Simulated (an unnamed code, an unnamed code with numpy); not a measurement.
# SnO2: Seebeck coefficient, 300 K against p-type doping, fitted and tested on a withheld row

System: SnO2, 2 Sn and 4 O in the cell, space group I4_1/amd. Cell as run: a = 5.855, b = 5.855, c = 5.855 Å, angles 139.9, 139.9, 58.0°, 6 atoms. From the study “Band extrema and thermoelectric coefficients of SnO2”.

Method: DFT PBEsol, scalar-relativistic, plane waves, PAW; PAW set soft_1 (unnamed code). Settings shared by all rows: cutoff 600 eV. Semilocal functionals usually give gaps that are too small, and light masses that are too light along with them. Spin–orbit coupling is left out, which can shift and split bands of the heavier elements.

Boltzmann transport in rigid bands with a constant relaxation time, without phonon drag. Mean of the diagonal.

Computed values, one withheld:

```
p-type doping (cm⁻³)  Seebeck coefficient, 300 K (μV/K)
            1.000e17                              990.2
            1.000e18                              791.8
            3.000e18                              697.1
            1.000e19                              593.4
            3.000e19                              498.7
            1.000e20                                  ?
            3.000e20                              300.6
            1.000e21                              198.4
```

Choose a law, fit it, and give the withheld Seebeck coefficient, 300 K (p-type doping = 1.000e20 cm⁻³).

**Law.** For a non-degenerate semiconductor the Seebeck coefficient moves by (k/e) ln 10 = 198 μV/K for each decade of carriers, a straight line in log10 n. Only rows with |S| over 200 μV/K (a picked bound, near the onset of degeneracy) and past any maximum of |S| are used. In symbols, S = c0 + c1 log10 n, with Seebeck coefficient, 300 K in μV/K.

**Fit.** Least squares on 6 rows: the means are 18.7385 for log10 n and 645.3 for the value; the sums about the means are Sxx = 7.27229 and Sxy = -1442.44. So c1 = Sxy/Sxx = -198.348 and c0 = 645.3 − c1 × 18.7385 = 4362.04.

```
p-type doping (cm⁻³)  log10 n  computed     fit  computed − fit
            1.000e17       17     990.2  990.12            0.08
            1.000e18       18     791.8  791.78            0.02
            3.000e18   18.477     697.1  697.16           -0.06
            1.000e19       19     593.4  593.43           -0.03
            3.000e19   19.477     498.7  498.82           -0.12
            3.000e20   20.477     300.6  300.47            0.13
```

The slope is -198 μV/K a decade, 100 % of the non-degenerate 198.

**Prediction.** At p-type doping = 1.000e20 cm⁻³, log10 n = 20, so the law predicts 395.08 μV/K. The computed value is 395.1 μV/K, within one unit of its last digit of the prediction. The row lies between fitted rows, so this is an interpolation. The miss is of the size of the rounding of the printed values.

Wall times in the study that this comes from, which may hold more runs than are used here (unnamed code, PBEsol, SnO2, 6 atoms, cutoff 600 eV), all on 4 threads of Arm Neoverse V1, shared host:

| run | k-mesh | dense mesh | runs | wall time |
| --- | --- | --- | --- | --- |
| SCF | 6×6×6 | – | 1 | 2.7 s |
| cell relaxation | 8×8×8 | – | 2 | 18 to 28 s each |
| SCF, dense-mesh levels and bands, from a saved state | 8×8×8 | 12×12×12 | 1 | 15 s |
| SCF and states at listed k-points, from a saved state | 8×8×8 | – | 3 | 5.2 to 13 s each |

Each time is that of one step. Some steps read the files of earlier runs, which need not all be listed here.

[Launcher and loader lines and one remark on files are left out of these logs.]

[Logs are printed without paths, hosts, clocks, repeated set-up lines and the standing remarks that a program may print on its own settings, such as how far it seeks lower states.]

[Hosts, paths, dates, database ids (printed as entryN), source tags and the programs' standing remarks are cut or masked in the printed files.]
